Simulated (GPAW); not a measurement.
## Cost against accuracy in the optics of CrPbO3

How far do the settings move the optical read-outs of CrPbO3?

Method: DFT, LDA, plane-wave PAW (GPAW data sets), scalar-relativistic, RPA, optical limit, in GPAW 26.7.0.

### 1. The starting structure

It takes space group Pm-3m (No. 221, cubic). Conventional cell: a = 3.917 Å, b = 3.917 Å, c = 3.917 Å, α = 90.00°, β = 90.00°, γ = 90.00°. Pb has 12 O at 2.77 Å nearest. Cr has 6 O at 1.96 Å nearest. Nearest to O lie 2 Cr at 1.96 Å and 4 Pb at 2.77 Å. Farther neighbours and most contacts between anions are not listed.

### 2. Ground state

First the ground state: is it a metal or has it a gap?

This step: DFT, LDA, plane-wave PAW (GPAW data sets), scalar-relativistic, ground state (GPAW 26.7.0).

File gs.py:

```python
from ase import Atoms
from ase.dft.bandgap import bandgap
from gpaw import GPAW, PW, FermiDirac

atoms = Atoms(['Pb', 'Cr', 'O', 'O', 'O'],
              cell=[[3.917057000000, 0.000000000000, 0.000000000000],
                    [0.000000000000, 3.917057000000, 0.000000000000],
                    [0.000000000000, 0.000000000000, 3.917057000000]],
              scaled_positions=[[0.500000000000, 0.500000000000, 0.500000000000],
                                [0.000000000000, 0.000000000000, 0.000000000000],
                                [0.500000000000, 0.000000000000, 0.000000000000],
                                [0.000000000000, 0.500000000000, 0.000000000000],
                                [0.000000000000, 0.000000000000, 0.500000000000]],
              pbc=[True, True, True])
atoms.set_initial_magnetic_moments([0.0, 3.0, 0.0, 0.0, 0.0])
atoms.calc = GPAW(mode=PW(400), xc='LDA', kpts={'size': (6, 6, 6), 'gamma': True},
                  occupations=FermiDirac(0.05), maxiter=150, txt='gs.txt')
print('energy (eV)', atoms.get_potential_energy())
print('Fermi level (eV)', atoms.calc.get_fermi_level())
print('valence electrons', atoms.calc.get_number_of_electrons())
print('gap (eV)', bandgap(atoms.calc, output=None)[0])
print('direct gap (eV)', bandgap(atoms.calc, direct=True, output=None)[0])
print('moments', atoms.get_magnetic_moments().round(3).tolist())
atoms.calc.write('gs.gpw')
```

Run with:

```
OMP_NUM_THREADS=1 python gs.py
```

Numbers of over 12 decimals in the logs are rounded to 6 here.

Output:

```text
__  _  _
 | _ |_)|_||  |
 |__||  | ||/\| - 26.7.0

Versions:
  Python: 3.12.14
  ASE:    3.29.0
  Numpy:  2.5.5
  Scipy:  1.18.1
  Libxc:  7.0.0

Input parameters:
  mode=PW(ecut=400.0),
  kpts=MonkhorstPack(size=(6, 6, 6), gamma=True),
  maxiter=150,
  occupations=Occupations(name='fermi-dirac', width=0.05, fixmagmom=False),
  xc=XC(name='LDA')

Diagonalizing LCAO Hamiltonian
Converting LCAO to pw mode
   .---------.
[...]
|         26 |        14.197 |     0.000 |        14.210 |     0.000 |
|        ... |               |           |               |           |
|         28 |        16.546 |     0.000 |        16.585 |     0.000 |

No gap
No difference between direct/indirect transitions

--- standard output ---
energy (eV) -34.521094
Fermi level (eV) 7.264957
valence electrons 38.0
gap (eV) 0.0
direct gap (eV) 0.0
moments [-0.008, 1.904, -0.012, -0.012, -0.012]
[key lines of the parts left out:]
Converged in 14 steps
Free energy:     -34.535444
dipole moment: (-32.017140, -32.017140, -32.017140)  # |e|*Ang
```

It took 25 s on 1 thread of Arm Neoverse V2, shared host; peak memory 0.17 GiB.

Numbers from this step:

| Property | Result |
| --- | --- |
| energy | -34.52 eV |
| Fermi energy | 7.265 eV |
| electrons | 38 |
| site moments | -0.008, 1.904, -0.012, -0.012, -0.012 μB |

There are states at the Fermi level within the smearing, so the occupations stay smeared and the carriers get a Drude term.

### 3. Bands for the response

At the fixed density, many empty bands are solved on the mesh of the response, since the spectrum sums over them.

This step: DFT, LDA, plane-wave PAW (GPAW data sets), scalar-relativistic, bands at fixed density (GPAW 26.7.0).

File nscf.py:

```python
from ase.dft.bandgap import bandgap
from gpaw import GPAW, FermiDirac

calc = GPAW('gs.gpw').fixed_density(kpts={'size': (8, 8, 8), 'gamma': True}, nbands=47, convergence={'bands': 41},
                                    occupations=FermiDirac(0.05), txt='nscf.txt')
print('gap (eV)', bandgap(calc, output=None)[0])
print('direct gap (eV)', bandgap(calc, direct=True, output=None)[0])
print('top band over the Fermi level (eV)', min(calc.get_eigenvalues(kpt=k)[40] for k in range(len(calc.get_ibz_k_points()))) - calc.get_fermi_level())
calc.write('full.gpw', mode='all')
```

Run with:

```
OMP_NUM_THREADS=1 python nscf.py
```

Output:

```text
Diagonalizing LCAO Hamiltonian
Converting LCAO to pw mode
convergence criteria:
- Maximum integral of absolute [eigenst]ate change: 4e-08 eV^2 / valence electron
maximum number of iterations: 150

SCF iterations
|iter     |      energy | eigst |  dens |  magmom |
|iter:   1||             | +2.89 |       |  +1.9968|
|iter:   2||             | +1.83 |       |  +1.9968|
|iter:   3||             | +1.61 |       |  +1.9968|
[...]
|iter:  12||             | -6.40 |       |  +1.9968|
|iter:  13||             | -7.07 |       |  +1.9968|
|iter:  14||             | -7.61c|       |  +1.9968|
SCF steps: 14
  __  _  _
 | _ |_)|_||  |
 |__||  | ||/\| - 26.7.0

Versions:
  Python: 3.12.14
  ASE:    3.29.0
  Numpy:  2.5.5
  Scipy:  1.18.1
  Libxc:  7.0.0

Input parameters:
  mode=PW(ecut=400.0),
  convergence={'bands': 41},
  gpts=array([20, 20, 20]),
  kpts=MonkhorstPack(size=(8, 8, 8), gamma=True),
  maxiter=150,
  nbands=47,
  occupations=Occupations(name='fermi-dirac', width=0.05, fixmagmom=False),
  parallel={},
  xc=XC(name='LDA')

--- standard output ---
gap (eV) 0.0
direct gap (eV) 0.0
top band over the Fermi level (eV) 18.796505
```

The job ended after 62 s (1 thread; peak memory 0.23 GiB).

### 4. Dielectric function, RPA

Local fields let the induced charge screen the field inside the cell, which as a rule lowers ε, most along directions where the density is uneven.

This step: DFT, LDA, plane-wave PAW (GPAW data sets), scalar-relativistic, RPA, optical limit (GPAW 26.7.0).

File df.py:

```python
from gpaw.response.df import DielectricFunction

df = DielectricFunction('full.gpw', frequencies={'type': 'nonlinear', 'domega0': 0.03, 'omega2': 8},
                        ecut=80,
                        eta=0.1,
                        nbands=41,
                        rate=0.2,
                        txt='df.txt')
for direction in ['x']:
    df.get_dielectric_function(xc='RPA', direction=direction, filename=f'df_{direction}.csv')
```

Run with:

```
OMP_NUM_THREADS=1 python df.py
```

Output:

```text
Using integrator: PointIntegrator
NonLinearFrequencyDescriptor(from 0.000 to 39.955 eV, 435 points)
Nonperiodic BCs:  [False False False]
Using integrator: PointIntegrator
NonLinearFrequencyDescriptor(from 0.000 to 39.955 eV, 435 points)
Nonperiodic BCs:  [False False False]
Using integrator: PointIntegrator

Calculating chi0 body with:
    Ground state adapter containing:
    Number of spins: 2
    Number of kpoints: 512
    Number of irreducible kpoints: 35
    Number of completely occupied states: 18
    Number of partially occupied states: 23

[...]
Integral kind: spectral function wings

Calculating drude chi0 with:
    Number of frequency points:435
    Plasma frequency decay rate: 0.2 eV

    Ground state adapter containing:
    Number of spins: 2
    Number of kpoints: 512
    Number of irreducible kpoints: 35
    Number of completely occupied states: 18
    Number of partially occupied states: 23

Symmetries of q_c:
    Direct symmetries (Uq -> q): 48
    Indirect symmetries (TUq -> q): 0
In total 48 allowed symmetries.

35 groups of equivalent kpoints. 93.1640625% reduction.

Integral kind: intraband
Plasma frequency:
[[2.33-0.j 0.  +0.j 0.  +0.j]
 [0.  +0.j 2.33-0.j 0.  +0.j]
 [0.  +0.j 0.  +0.j 2.33-0.j]]
```

The job ended after 14 s (1 thread; peak memory 0.45 GiB).

Numbers from this step:

```
centre of weight of the strongest loss peak in the window : 10.87 eV
```

The Im ε, E ∥ x has structure finer than the step of the table below, so its rows give means over 0.5 eV, whole bins alone (the curve runs from 0.619 to 15.0 eV). Peaks (eV: height): 2.78: 9.30, 3.26: 9.82, 5.27: 8.33, 6.02: 7.40, 7.55: 7.01, 8.45: 6.19, 9.02: 5.43.

Sum at mesh points, not converged in k. The Im ε, E ∥ x by photon energy; means over each step:

```tsv
photon energy (eV)	Im ε, E ∥ x
1.0	6.45
1.5	4.83
2.0	4.71
2.5	5.97
3.0	8.64
3.5	7.63
4.0	7.01
4.5	6.20
5.0	6.88
5.5	7.70
6.0	6.81
6.5	6.68
7.0	5.61
7.5	6.32
8.0	5.50
8.5	5.28
9.0	4.35
9.5	2.67
10.0	1.74
10.5	1.39
11.0	1.48
11.5	1.41
12.0	1.71
12.5	1.79
13.0	2.22
13.5	3.12
14.0	3.41
14.5	3.24
```

### 5. Broadening, 0.5 eV

The broadening is typed; it stands in for lifetimes and for the finite mesh, and it sets peak heights.

Edit df.py of step 4 so:

```diff
@@ -4,3 +4,3 @@
                         ecut=80,
-                        eta=0.1,
+                        eta=0.5,
                         nbands=41,
```

Run with:

```
OMP_NUM_THREADS=1 python df.py
```

Output:

```text
Using integrator: PointIntegrator
NonLinearFrequencyDescriptor(from 0.000 to 39.955 eV, 435 points)
Nonperiodic BCs:  [False False False]
Using integrator: PointIntegrator
NonLinearFrequencyDescriptor(from 0.000 to 39.955 eV, 435 points)
Nonperiodic BCs:  [False False False]
Using integrator: PointIntegrator

Calculating chi0 body with:
    Ground state adapter containing:
    Number of spins: 2
    Number of kpoints: 512
    Number of irreducible kpoints: 35
    Number of completely occupied states: 18
    Number of partially occupied states: 23

[...]
Integral kind: spectral function wings

Calculating drude chi0 with:
    Number of frequency points:435
    Plasma frequency decay rate: 0.2 eV

    Ground state adapter containing:
    Number of spins: 2
    Number of kpoints: 512
    Number of irreducible kpoints: 35
    Number of completely occupied states: 18
    Number of partially occupied states: 23

Symmetries of q_c:
    Direct symmetries (Uq -> q): 48
    Indirect symmetries (TUq -> q): 0
In total 48 allowed symmetries.

35 groups of equivalent kpoints. 93.1640625% reduction.

Integral kind: intraband
Plasma frequency:
[[2.33-0.j 0.  +0.j 0.  +0.j]
 [0.  +0.j 2.33-0.j 0.  +0.j]
 [0.  +0.j 0.  +0.j 2.33-0.j]]
```

Wall time 14 s (1 thread); peak memory 0.45 GiB.

The Im ε has structure finer than the step of the table below, so its rows give means over 0.5 eV, whole bins alone (the curve runs from 0.619 to 15.0 eV). Peaks (eV: height): base run 2.78: 9.30, 3.26: 9.82, 5.27: 8.33, 6.02: 7.40, 7.55: 7.01, 8.45: 6.19, 9.02: 5.43; broadening, 0.5 eV 3.22: 6.90.

The runs together. Table of Im ε by photon energy; means over each step:

```tsv
photon energy (eV)	base run	broadening, 0.5 eV
1.0	6.45	7.16
1.5	4.83	4.95
2.0	4.71	4.82
2.5	5.97	5.70
3.0	8.64	6.75
3.5	7.63	6.74
4.0	7.01	6.42
4.5	6.20	6.20
5.0	6.88	6.42
5.5	7.70	6.60
6.0	6.81	6.34
6.5	6.68	6.06
7.0	5.61	5.67
7.5	6.32	5.54
8.0	5.50	5.18
8.5	5.28	4.67
9.0	4.35	3.93
9.5	2.67	2.98
10.0	1.74	2.26
10.5	1.39	1.88
11.0	1.48	1.76
11.5	1.41	1.75
12.0	1.71	1.86
12.5	1.79	2.02
13.0	2.22	2.34
13.5	3.12	2.76
14.0	3.41	2.98
14.5	3.24	2.97
```

### 6. Local-field cutoff, 100 eV

The size of the dielectric matrix is changed.

Edit df.py of step 5 so:

```diff
@@ -3,4 +3,4 @@
 df = DielectricFunction('full.gpw', frequencies={'type': 'nonlinear', 'domega0': 0.03, 'omega2': 8},
-                        ecut=80,
-                        eta=0.5,
+                        ecut=100,
+                        eta=0.1,
                         nbands=41,
```

Run with:

```
OMP_NUM_THREADS=1 python df.py
```

Output:

```text
Using integrator: PointIntegrator
NonLinearFrequencyDescriptor(from 0.000 to 39.955 eV, 435 points)
Nonperiodic BCs:  [False False False]
Using integrator: PointIntegrator
NonLinearFrequencyDescriptor(from 0.000 to 39.955 eV, 435 points)
Nonperiodic BCs:  [False False False]
Using integrator: PointIntegrator

Calculating chi0 body with:
    Ground state adapter containing:
    Number of spins: 2
    Number of kpoints: 512
    Number of irreducible kpoints: 35
    Number of completely occupied states: 18
    Number of partially occupied states: 23

[...]
Integral kind: spectral function wings

Calculating drude chi0 with:
    Number of frequency points:435
    Plasma frequency decay rate: 0.2 eV

    Ground state adapter containing:
    Number of spins: 2
    Number of kpoints: 512
    Number of irreducible kpoints: 35
    Number of completely occupied states: 18
    Number of partially occupied states: 23

Symmetries of q_c:
    Direct symmetries (Uq -> q): 48
    Indirect symmetries (TUq -> q): 0
In total 48 allowed symmetries.

35 groups of equivalent kpoints. 93.1640625% reduction.

Integral kind: intraband
Plasma frequency:
[[2.33-0.j 0.  +0.j 0.  +0.j]
 [0.  +0.j 2.33-0.j 0.  +0.j]
 [0.  +0.j 0.  +0.j 2.33-0.j]]
```

Elapsed: 17 s, on 1 thread; peak memory 0.71 GiB.

This step gave:

| Property | Result |
| --- | --- |
| centre of weight of the strongest loss peak in the window | 10.82 eV |

The Im ε has structure finer than the step of the table below, so its rows give means over 0.5 eV, whole bins alone (the curve runs from 0.619 to 15.0 eV). Peaks (eV: height): base run 2.78: 9.30, 3.26: 9.82, 5.27: 8.33, 6.02: 7.40, 7.55: 7.01, 8.45: 6.19, 9.02: 5.43; local-field cutoff, 100 eV 2.02: 5.25, 2.82: 9.30, 3.26: 9.81, 5.27: 8.46, 6.02: 7.52, 7.55: 7.07, 9.02: 5.07.

The runs together. The Im ε by photon energy; means over each step:

```tsv
photon energy (eV)	base run	local-field cutoff, 100 eV
1.0	6.45	6.45
1.5	4.83	4.83
2.0	4.71	4.71
2.5	5.97	5.96
3.0	8.64	8.64
3.5	7.63	7.62
4.0	7.01	7.04
4.5	6.20	6.23
5.0	6.88	6.93
5.5	7.70	7.83
6.0	6.81	6.94
6.5	6.68	6.86
7.0	5.61	5.71
7.5	6.32	6.37
8.0	5.50	5.35
8.5	5.28	4.83
9.0	4.35	4.11
9.5	2.67	2.60
10.0	1.74	1.66
10.5	1.39	1.29
11.0	1.48	1.34
11.5	1.41	1.27
12.0	1.71	1.58
12.5	1.79	1.68
13.0	2.22	2.10
13.5	3.12	2.89
14.0	3.41	3.19
14.5	3.24	3.04
```

The centre of weight of the strongest loss peak goes from 10.9 to 10.8 eV, at about the same cost with the bands' step included (this step alone took 17 s, against 14 s).

### 7. Tetrahedron sum

Tetrahedron integration interpolates energies linearly between mesh points.

Edit df.py of step 6 so:

```diff
@@ -3,5 +3,6 @@
 df = DielectricFunction('full.gpw', frequencies={'type': 'nonlinear', 'domega0': 0.03, 'omega2': 8},
-                        ecut=100,
+                        ecut=80,
                         eta=0.1,
                         nbands=41,
+                        integrationmode='tetrahedron integration',
                         rate=0.2,
```

Run with:

```
OMP_NUM_THREADS=1 python df.py
```

Output:

```text
Using integrator: TetrahedronIntegrator
NonLinearFrequencyDescriptor(from 0.000 to 39.955 eV, 435 points)
Nonperiodic BCs:  [False False False]
Using integrator: TetrahedronIntegrator
NonLinearFrequencyDescriptor(from 0.000 to 39.955 eV, 435 points)
Nonperiodic BCs:  [False False False]
Using integrator: TetrahedronIntegrator

Calculating chi0 body with:
    Ground state adapter containing:
    Number of spins: 2
    Number of kpoints: 512
    Number of irreducible kpoints: 35
    Number of completely occupied states: 18
    Number of partially occupied states: 23

[...]
In total 48 allowed symmetries.

35 groups of equivalent kpoints. 93.1640625% reduction.

Calculating drude chi0 with:
    Number of frequency points:435
    Plasma frequency decay rate: 0.2 eV

    Ground state adapter containing:
    Number of spins: 2
    Number of kpoints: 512
    Number of irreducible kpoints: 35
    Number of completely occupied states: 18
    Number of partially occupied states: 23

Symmetries of q_c:
    Direct symmetries (Uq -> q): 48
    Indirect symmetries (TUq -> q): 0
In total 48 allowed symmetries.

35 groups of equivalent kpoints. 93.1640625% reduction.

Plasma frequency:
[[2.26+0.j 0.  +0.j 0.  +0.j]
 [0.  -0.j 2.26+0.j 0.  +0.j]
 [0.  +0.j 0.  +0.j 2.26+0.j]]
```

Run time: 21 s. Hardware: 1 thread; peak memory 0.47 GiB.

Read-outs, printed or worked out from the files:

| Quantity | Value |
| --- | --- |
| centre of weight of the strongest loss peak in the window | 10.92 eV |

The tetrahedron sum gives smoother curves; where it departs from the point sum, at least one of the two isn't converged on this mesh.

The Im ε has structure finer than the step of the table below, so its rows give means over 0.5 eV, whole bins alone (the curve runs from 0.619 to 15.0 eV). Peaks (eV: height): base run 2.78: 9.30, 3.26: 9.82, 5.27: 8.33, 6.02: 7.40, 7.55: 7.01, 8.45: 6.19, 9.02: 5.43; tetrahedron sum 3.10: 9.14, 5.51: 7.57, 13.86: 3.93.

The runs together. Table of Im ε by photon energy; means over each step:

```tsv
photon energy (eV)	base run	tetrahedron sum
1.0	6.45	6.59
1.5	4.83	4.90
2.0	4.71	4.37
2.5	5.97	6.41
3.0	8.64	8.45
3.5	7.63	7.81
4.0	7.01	7.25
4.5	6.20	6.39
5.0	6.88	6.55
5.5	7.70	7.31
6.0	6.81	6.70
6.5	6.68	6.94
7.0	5.61	6.38
7.5	6.32	6.12
8.0	5.50	5.68
8.5	5.28	5.16
9.0	4.35	4.57
9.5	2.67	2.90
10.0	1.74	1.84
10.5	1.39	1.36
11.0	1.48	1.41
11.5	1.41	1.36
12.0	1.71	1.60
12.5	1.79	1.82
13.0	2.22	2.24
13.5	3.12	3.15
14.0	3.41	3.58
14.5	3.24	3.36
```

The centre of weight of the strongest loss peak stays at 10.9 eV, at about the same cost with the bands' step included (this step alone took 21 s, against 14 s).

[end of part 1 of 2]

[Machine, clock and banner lines and Python warnings are left out of the logs.]

[Logs are printed without paths, hosts, clocks, repeated set-up lines and the standing remarks that a program may print on its own settings, such as how far it seeks lower states.]

[Hosts, paths, dates, database ids (printed as entryN), source tags and the programs' standing remarks are cut or masked in the printed files.]
